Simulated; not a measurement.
## Lattice dynamics of ZnSe (Stilleite, F-43m)

Wanted: phonon frequencies of ZnSe (Stilleite, F-43m) and what follows from them.

Calculated with an electronic-structure code; DFT PBE, scalar-relativistic, plane waves, PAW.

The experiments to compare with:

For ZnSe, zincblende (pure ZnSe, earlier work), “Phonon-based partition of (ZnSe-like) semiconductor mixed crystals on approach to their pressure-induced structural transition” (2020, arxiv:2008.07187) quotes earlier work: Raman mode (TO) about 207 cm⁻¹ [Literature Raman frequency quoted as a normalising parameter in the cross-section model].

Most raw output is cut from this account.

## Step 1: Set-up

The structure is cubic, space group F-43m (No. 216). Conventional cell: a = 5.668 Å, b = 5.668 Å, c = 5.668 Å, α = 90.00°, β = 90.00°, γ = 90.00°. Nearest to Zn lie 4 Se at 2.45 Å. Nearest to Se lie 4 Zn at 2.45 Å. Farther neighbours and most contacts between anions are not listed.

Structure file:

```cif
data_structure
_symmetry_space_group_name_H-M 'F-43m'
_symmetry_Int_Tables_number 216
_cell_length_a 5.6676
_cell_length_b 5.6676
_cell_length_c 5.6676
_cell_angle_alpha 90.000
_cell_angle_beta 90.000
_cell_angle_gamma 90.000
_cell_volume 182.05
loop_
_atom_site_label
_atom_site_type_symbol
_atom_site_symmetry_multiplicity
_atom_site_Wyckoff_symbol
_atom_site_fract_x
_atom_site_fract_y
_atom_site_fract_z
_atom_site_occupancy
Zn1 Zn 4 a 0.00000 0.00000 0.00000 1
Se1 Se 4 d 0.25000 0.25000 0.75000 1
```

## Step 2: Relaxation

Harmonic phonons are second derivatives at a point where the forces vanish, and they are wanted at zero stress, so atoms and cell are relaxed first.

The input, input.yaml:

```yaml
crystal:
  lattice:
    - [0.0, 2.8338, 2.8338]
    - [2.8338, 0.0, 2.8338]
    - [2.8338, 2.8338, 0.0]
  atoms:
    - { symbol: Zn, position: [0.0, 0.0, 0.0] }
    - { symbol: Se, position: [0.25, 0.25, 0.25] }
kpoints:
  mp_grid: { grid: [8, 8, 8] }
hamiltonian:
  xc: pbe
scf:
  occupations: { method: gaussian, width: 0.02 }
output:
  forces: true
  stress: true
  eigenvalues: true
relax:
  adjacent_minimum: "off"
  f_tol: 0.005
  max_steps: 80
  cell: { stress_tol: 0.05 }
```

Command:

```
dft run input.yaml --threads 4 --pin off --max-ram 7168MiB --backend cpu --events-out ev --progress --plain --runs-dir out
```

Wall time 2.5 s (4 threads of Arm Neoverse V2, shared host); peak memory 0.37 GiB; 8.8 s of CPU time.

Step by step:

| step | energy less that of the first step (eV) | largest force component (eV/Å) | pressure (GPa) | volume (Å³) |
| --- | --- | --- | --- | --- |
| 1 | 0.0000 | 0.0000 | 2.10 | 45.51 |
| 2 | -0.0090 | 0.0000 | 0.53 | 46.67 |
| 3 | -0.0096 | 0.0000 | 0.03 | 47.08 |
| 4* | -0.0101 | 0.0000 | 0.03 | 47.08 |

Relaxation steps marked * repeat the geometry before them on a plane-wave basis chosen anew for their cell, so energy and pressure can jump there.

The run keeps the 24 symmetry operations that it works with, so distortions that break them were not tested.

| conventional cell, symmetrised | before | after | change |
| --- | --- | --- | --- |
| a (Å) | 5.668 | 5.732 | +1.1 % |
| b (Å) | 5.668 | 5.732 | +1.1 % |
| c (Å) | 5.668 | 5.732 | +1.1 % |
| volume (Å³/atom) | 22.76 | 23.54 | +3.4 % |

The relaxed structure:

```cif
data_structure
_symmetry_space_group_name_H-M 'P 1'
_symmetry_Int_Tables_number 1
_cell_length_a 4.0530
_cell_length_b 4.0530
_cell_length_c 4.0530
_cell_angle_alpha 60.000
_cell_angle_beta 60.000
_cell_angle_gamma 60.000
_cell_volume 47.08
loop_
_atom_site_label
_atom_site_type_symbol
_atom_site_fract_x
_atom_site_fract_y
_atom_site_fract_z
_atom_site_occupancy
Zn1 Zn 0.00000 0.00000 0.00000 1
Se2 Se 0.25000 0.25000 0.25000 1
```

This step gave:

| Quantity | Value |
| --- | --- |
| pressure | 0.02999 GPa |
| gap on the k-mesh | 1.154 eV |
| volume per atom | 23.54 Å³ |
| direct gap on mesh | 1.154 eV |

In this step the volume went from 22.76 to 23.54 Å³/atom.

## Step 3: Relaxing to small forces for the phonons

Phonons need a cell at rest on their own settings, so the relaxation is repeated with tight tolerances on forces and stress on the k mesh and occupations of the first response run.

input.yaml, the sections that differ from step 2:

```yaml
crystal:
  lattice:
    - [0.0, 2.8659201395, 2.8659201395]
    - [2.8659201395, 0.0, 2.8659201395]
    - [2.8659201395, 2.8659201395, 0.0]
  atoms:
    - { symbol: Zn, position: [0.0, 0.0, 0.0] }
    - { symbol: Se, position: [0.25, 0.25, 0.25] }
scf:
  occupations: { method: fixed }
relax:
  adjacent_minimum: "off"
  f_tol: 0.001
  max_steps: 60
  cell: { stress_tol: 0.01 }
# kpoints, hamiltonian, output: as in step 2
```

Run time: 1.8 s. Hardware: 4 threads; peak memory 0.36 GiB.

Little changed from the start: no atom moved by 0.005 Å and no cell edge by 0.1 %.

This step gave:

```yaml
pressure: 0.007297 GPa
gap_on_the_k_mesh: 1.153 eV
volume_per_atom: 23.55 Å³
direct_gap_on_mesh: 1.153 eV
```

The forces vanish by symmetry and the pressure is 0.007 GPa, within the tolerances set. The cell now holds 23.55 Å³/atom.

## Step 4: Modes at Γ

The zone centre is the only wavevector solved here; it holds the modes that light can see, as far as symmetry allows. No field response is asked.

input.yaml, the sections that differ from step 3:

```yaml
crystal:
  lattice:
    - [0.0, 2.8663043476, 2.8663043476]
    - [2.8663043476, 0.0, 2.8663043476]
    - [2.8663043476, 2.8663043476, 0.0]
  atoms:
    - { symbol: Zn, position: [0.0, 0.0, 0.0] }
    - { symbol: Se, position: [0.25, 0.25, 0.25] }
output:
  eigenvalues: true
phonons:
  method: dfpt
# kpoints, hamiltonian, scf: as in step 3
# relax: removed
```

The job ended after 3.8 s (4 threads; peak memory 0.49 GiB; 14 s of CPU time).

This step gave:

* sum-rule residual before enforcement: 1.69e-4 eV/Å²
* point group: -43m
* highest optical mode at the zone centre (no LO-TO term): 194.6 cm⁻¹
* lowest optical zone-centre mode: 194.6 cm⁻¹

Without the LO-TO term. Patterns of degenerate modes are one choice out of their space. Modes at Γ, with each element's share of the kinetic energy:

| mode | frequency (cm⁻¹) | symmetry | Zn % | Se % |
| --- | --- | --- | --- | --- |
| 1 | 0.0 | acoustic | 45 | 55 |
| 2 | 0.0 | acoustic | 45 | 55 |
| 3 | 0.0 | acoustic | 45 | 55 |
| 4 | 194.6 | T2 | 55 | 45 |
| 5 | 194.6 | T2 | 55 | 45 |
| 6 | 194.6 | T2 | 55 | 45 |

Displacements in mode 4 (194.6 cm⁻¹), the largest set to 1:
```
Zn1  0.00  1.00  0.21
Se2  0.00 -0.83 -0.17
```

Before it was imposed, the acoustic sum rule was missed by 1.7e-4 eV/Å². Small misses are needed for a sound result but don't prove that mesh and cutoff are converged. The lowest optical mode is real, 195 cm⁻¹.

## Step 5: Results

```json
{
 "space group after relaxation (within 0.01 Å)": "F-43m",
 "volume per atom": "23.5 Å³",
 "gap on the k-mesh": "1.15 eV",
 "highest optical mode at the zone centre (no LO-TO term)": "195 cm⁻¹",
 "lowest optical zone-centre mode": "195 cm⁻¹",
 "imaginary modes at Γ (the only wavevector solved)": "none"
}
```

What this shows: The structure is stable against zone-centre distortions, since no mode there is imaginary; other wavevectors were not solved, so zone-boundary instabilities are untested. Without the field, the optical modes at Γ form one degenerate level at 195 cm⁻¹. No dispersion was computed. These are harmonic frequencies at zero temperature: anharmonic shifts, linewidths and thermal expansion are left out.

Comparison with the measured values:

| quantity | measured | PBE, PAW |
| --- | --- | --- |
| Raman mode, TO (cm⁻¹) | 207 | 195 (-6.0 %) |

Measured values from arxiv:2008.07187 (2020).

Verdict: The Raman mode is off by -6.0 %: fair agreement. The grades are ours: good and fair within 3 and 7 % for the Raman mode. Zero-point motion and thermal expansion are not in the computed Raman mode.

[Logs are printed without paths, hosts, clocks, repeated set-up lines and the standing remarks that a program may print on its own settings, such as how far it seeks lower states.]

[Hosts, paths, dates, database ids (printed as entryN), source tags and the programs' standing remarks are cut or masked in the printed files.]
